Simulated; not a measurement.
# From PBE to G0W0: BaZrO3 (Pm-3m), part 2 of 2

Aim: the quasiparticle gap of BaZrO3 (Pm-3m), starting from PBE.

PBE, then G0W0 on it, plane waves, PAW. Known limits of the many-body steps: finite bands, screening cutoff and k mesh; no spin-orbit coupling in G0W0.

So far. Step 2 (Bands along the symmetry lines): Over mesh and path the gap is 3.240 eV, from k = (0.500, 0.500, 0.500) to k = Γ. The least direct gap found is 3.436 eV, at k = Γ. The pressure in this cell is 4 GPa; the cell is kept. Step 3 (The quasiparticle correction): Over 8 of 10 irreducible mesh points the G0W0 gap is 4.728 eV, from k = (-0.500, -0.500, -0.500) to k = Γ. The PBE gap of this run on the mesh is 3.234 eV.

In doubt: masses and optical values from hybrid runs of this build are listed as unsure (in some of the runs), which bears on the screening that GW takes from such a start.

## (4) Spin-orbit coupling in PBE

This run has two-component orbitals with spin-orbit coupling.

This step: DFT, PBE with spin-orbit coupling, plane waves, PAW.

input.yaml reads:

```yaml
crystal:
  lattice:
    - [4.19134, 0.0, 0.0]
    - [0.0, 4.19134, 0.0]
    - [0.0, 0.0, 4.19134]
  atoms:
    - { symbol: Ba, position: [0.0, 0.0, 0.0] }
    - { symbol: Zr, position: [0.5, 0.5, 0.5] }
    - { symbol: O, position: [0.0, 0.5, 0.5] }
    - { symbol: O, position: [0.5, 0.0, 0.5] }
    - { symbol: O, position: [0.5, 0.5, 0.0] }
kpoints:
  mp_grid: { grid: [6, 6, 6] }
  band_path:
    path: [[0.0, 0.0, 0.0], [0.0, 0.5, 0.0], [0.5, 0.5, 0.0], [0.5, 0.5, 0.5]]
    npoints: 1
hamiltonian:
  xc: pbe
scf:
  occupations: { method: fixed }
  n_extra_bands: 10
magnetization:
  noncollinear: true
  spin_orbit: true
output:
  forces: true
  stress: true
  eigenvalues: true
```

Launch:

```bash
$ dft run input.yaml --threads 3 --pin off --max-ram 64512MiB --backend cuda --events-out ev --progress --plain --runs-dir out --devices 1 --max-vram 24GiB  # rebuilt from the run's record
```

Numbers of over 12 decimals in the logs are rounded to 6 here.

The log of the run:

```text
[...]
GPUs: using 1 of 1 available (devices: 1).
[...]
non-collinear run that drives no moment, with spin-orbit: no starting moment large enough to seed its density (crystal.atoms[].spin), no starting occupations that ask for one, no magnetisation constraint and no magnetic field, so the semilocal B_xc is pinned to zero
[...]
GPU FFT provider: cuFFT
GPU libraries: cuBLAS 13.8.1, cuFFT 12.4.0, cuSOLVER 12.3.2
Crystal: 5 atoms, lattice volume = 73.631 Å³
Basis set: ecut = 420 eV, 1419 PW (Γ), exchange–correlation on 60×60×60 points (8 copies of the dense FFT grid, shifted against one another)
Bands: 50, of which v1, the nominal top of the filled ones, is band 40 counted from 1 (39 counted from 0)
Symmetry: 48 space group operations + 48 with time reversal
[...]
k-points: 20 of 216
Projection manifold: j_resolved (fully-relativistic pseudo-atomic orbitals)
[...]
GPU buffer pool allocated for 27000 grid points (all kernels)
[...]
SCF iter   1: F=—  HF=-11850.371343 eV  |F-HF|=—  |Δ(HF+E_count)|=         —  Δρ=4.90e-2  dr2=1.23e0  dr2_m=0.00e0 (ungated)  ethr=3.10e-3  |M|=0.00e0 ∫|m|=0.00e0 μB  |m|>n=0.0e0 m-floor=0.0e0 τ_xc=0.0e0  β_m=0.30  ⟨swp⟩=6.0  Hψ=2231  notcnv=0  defer=96
[...]
spin=Noncollinear: Resta preconditioning applied to the charge; magnetization (m_x, m_y, m_z) channels mix plain (no charge-response kernel on spin).
SCF iter   2: F=—  HF=-11850.278947 eV  |F-HF|=—  |Δ(HF+E_count)|=   9.24e-2  Δρ=3.12e-2  dr2=5.73e-1  dr2_m=0.00e0 (ungated)  ethr=3.07e-3  |M|=0.00e0 ∫|m|=0.00e0 μB  |m|>n=0.0e0 m-floor=0.0e0 τ_xc=0.0e0  β_m=0.57  ⟨swp⟩=1.9  Hψ=634  notcnv=0  defer=86
[...]
SCF iter   8: F=-11850.289620 eV  HF=-11850.289620 eV  |F-HF|=5.51e-9  |Δ(HF+E_count)|=   3.29e-7  Δρ=3.66e-6  dr2=7.74e-9  dr2_m=0.00e0 (ungated)  ethr=2.50e-10  |M|=0.00e0 ∫|m|=0.00e0 μB  |m|>n=0.0e0 m-floor=0.0e0 τ_xc=0.0e0  ⟨swp⟩=14.7  Hψ=3025  notcnv=0
SCF 1 converged in 8 iterations: F = -11850.289620 eV  dr2 = 7.74e-9
[...]
concurrent solve slots: 2 of 3 are kept, ahead of what memory takes: no pass of the eigensolver takes more rounds on 2
[...]
SCF converged after 8 iterations
Magnetization: |M| = 0.0000 μB,  M = (+0.0000, +0.0000, +0.0000) μB
Absolute magnetization: 0.0000 μB (∫|m|)
  site 0: m = (+0.0000, +0.0000, +0.0000) μB, |m| = 0.0000 μB  (R = 1.22 Å)
  site 1: m = (+0.0000, +0.0000, +0.0000) μB, |m| = 0.0000 μB  (R = 0.86 Å)
  site 2: m = (+0.0000, +0.0000, +0.0000) μB, |m| = 0.0000 μB  (R = 0.86 Å)
  site 3: m = (+0.0000, +0.0000, +0.0000) μB, |m| = 0.0000 μB  (R = 0.86 Å)
  site 4: m = (+0.0000, +0.0000, +0.0000) μB, |m| = 0.0000 μB  (R = 0.86 Å)
Free energy (F): -11850.289620 eV
[...]
Internal energy: -11850.289620 eV  (E = F + TS)
E sigma→0 (E₀):  -11850.289620 eV
Fermi energy:    9.834657 eV
[...]
--- Stress (GPa, compression-positive) ---
        4.044606      -0.000000       0.000000
       -0.000000       4.044606       0.000000
        0.000000       0.000000       4.044606
  P = ⅓ Tr σ = 4.0446 GPa (40.446 kbar)
--- Band table (eV; the first three rows and the last of 20) ---
  k-point 0: bands = [... 36 lower, 9.6749, 9.6749, 9.6749, 9.6749, 13.0443, 13.0443, 13.0443, 13.0443, ... 6 higher]
  k-point 1: bands = [... 36 lower, 9.5065, 9.5065, 9.5907, 9.5907, 13.1498, 13.1498, 13.6399, 13.6399, ... 6 higher]
  k-point 2: bands = [... 36 lower, 9.3936, 9.3936, 9.4863, 9.4863, 13.3333, 13.3333, 14.8354, 14.8354, ... 6 higher]
  k-point 19: bands = [... 36 lower, 9.8347, 9.8347, 9.8347, 9.8347, 15.8859, 15.8859, 15.8859, 15.8859, ... 6 higher]
```

Run time: 3.3 s. Hardware: 1 × NVIDIA H100 80GB HBM3 (shared by 3 runs) with 3 threads of AMD EPYC 7R13 (Zen 3), shared host; peak memory 1.1 GiB.

This step gave:

```
pressure             : 4.045 GPa
gap                  : 3.210 eV
valence top at       : R
conduction bottom at : Γ
least direct gap     : 3.369 eV
```

Over mesh and listed points the gap is 3.210 eV, from k = (0.500, 0.500, 0.500) to k = Γ. The least direct gap found is 3.369 eV, at k = Γ. The pressure in this cell is 4 GPa; the cell is kept. PBE+SOC against PBE: 3.210 − 3.240 = −0.030 eV, with the same mesh, set of files (read in its fully relativistic form for the spin-orbit run) and cutoff, and both edges at the same k points. The spin-orbit run sees mesh and listed points alone, so its gap is an upper bound: the coupling can move an edge off these points, and the change over the zone, its sign included where it is small, is not known.

## (5) The runs together

Each gap is the least one over the points named; times are wall times on shared hosts, not benchmarks. A G0W0 time includes the run's own self-consistent start. Runs with listed points see these and the mesh alone, so an edge that moves elsewhere is missed. Rows marked * are further runs, not shown as steps, whose inputs differ from the G0W0 step on the same start in the columns given; solver thresholds can differ too. Symmetry makes (0.500, 0.500, 0.500) and (-0.500, -0.500, -0.500) one point.

| level | mesh | files, cutoff | bands summed, screening | points | gap (eV) | valence top | conduction bottom | least direct gap (eV) | time |
| --- | --- | --- | --- | --- | --- | --- | --- | --- | --- |
| PBE | 6×6×6 | soft_2 PAW, 420 eV | - | mesh and path | 3.240 | (0.500, 0.500, 0.500) | Γ | 3.436 | 5.4 s |
| PBE+SOC | 6×6×6 | soft_2 PAW, 420 eV | - | mesh and listed points | 3.210 | (0.500, 0.500, 0.500) | Γ | 3.369 | 3.3 s |
| G0W0@PBE* | 4×4×4 | soft_2 PAW, 420 eV | 187, 100 eV | 8 of 10 irreducible mesh points | 4.596 | (-0.500, -0.500, -0.500) | Γ | 4.811 | 5.4 s |
| G0W0@PBE | 4×4×4 | soft_2 PAW, 420 eV | 492, 200 eV | 8 of 10 irreducible mesh points | 4.728 | (-0.500, -0.500, -0.500) | Γ | 4.978 | 13 s |
| G0W0@PBE* | 4×4×4 | soft_2 PAW, 420 eV | 492, 200 eV, plasmon pole | 8 of 10 irreducible mesh points | 4.652 | (-0.500, -0.500, -0.500) | Γ | 4.894 | 12 s |

## (6) Results

| Item | Value |
| --- | --- |
| PBE gap over mesh and path | 3.240 eV, from k = (0.500, 0.500, 0.500) to k = Γ |
| G0W0@PBE gap over 8 of 10 irreducible mesh points | 4.728 eV, from k = (-0.500, -0.500, -0.500) to k = Γ |
| PBE+SOC gap over mesh and listed points | 3.210 eV |
| GW settings | 4×4×4 mesh, 472 empty bands, screening to 200 eV |
| known limits | finite bands, screening cutoff and k mesh; no spin-orbit coupling in G0W0 |

In words: Over 8 of 10 irreducible mesh points the G0W0 gap is 4.728 eV, from k = (-0.500, -0.500, -0.500) to k = Γ. The PBE gap of this run on the mesh is 3.234 eV. The two states that bound the G0W0 gap lie that far apart at the start, so the correction of the gap is 4.728 − 3.234 = +1.494 eV. The valence state moves by 9.070 − 9.833 = −0.763 eV and the conduction state by 13.798 − 13.067 = +0.731 eV, on the run's own scale; with 187 bands the edge states move by −0.433 and +0.929 eV, so the split between the edges depends on the bands and cutoff. Both edges that PBE shows over mesh and path lie at k points where levels were corrected. Levels at other points were not corrected, so a lower G0W0 gap elsewhere in the zone is not ruled out. From 187 bands and 100 eV to 492 bands and 200 eV the gap moves by 4.728 − 4.596 = +0.132 eV; bands and screening cutoff rise together, so their parts are not told apart. Two runs can't test a law of convergence, so the limit is not known. With the plasmon pole model in place of the contour deformation model and all else as in the G0W0@PBE row with 492 bands, the gap differs by 4.652 − 4.728 = −0.076 eV. G0W0 on other starts in this series, not shown as steps and not all at these settings: 5.316 eV on HSE06 (4×4×4, soft_2 PAW, 492 bands, 200 eV) and 5.544 eV on PBE0 (4×4×4, soft_2 PAW, 492 bands, 200 eV). PBE+SOC against PBE: 3.210 − 3.240 = −0.030 eV, with the same mesh, set of files (read in its fully relativistic form for the spin-orbit run) and cutoff, and both edges at the same k points. The spin-orbit run sees mesh and listed points alone, so its gap is an upper bound: the coupling can move an edge off these points, and the change over the zone, its sign included where it is small, is not known. What spin-orbit coupling does to the G0W0 levels was not computed, so no sum with the G0W0 gap is formed. The G0W0 runs are scalar-relativistic. This is the ideal cubic cell; tilts or off-centring, which many perovskites show locally, are not in it. No pair of G0W0 runs that differ in the mesh alone is shown (4×4×4 is a supercell whose nearest images lie 17 Å apart), so the error from the mesh is not known here. G0W0 is shown with one set of atomic data (soft_2 PAW), so the error from the files is not known here.

[Paths, hosts, dates, memory and timing lines, banners, echoed tables and standing remarks are left out of the program output.]

[Logs are printed without paths, hosts, clocks, repeated set-up lines and the standing remarks that a program may print on its own settings, such as how far it seeks lower states.]

[Runs of the session that timed out or met a known fault of the program may be left out.]

[Cells called generated may have been cut or substituted from an entry of the Crystallography Open Database or the Materials Project.]

[Hosts, paths, dates, database ids (printed as entryN), source tags and the programs' standing remarks are cut or masked in the printed files.]

[Where an RPA ε∞ is given, it is that of the G0W0 mesh and is not shown converged in it. Names of k-points follow the symmetry that the program found, which can be lower than the space group named. Band edges on a path are those of the sampled points; other points can move an edge, and change direct to indirect where valleys lie close.]

[Hybrid gaps are those of their k-mesh and are not shown converged in it.]
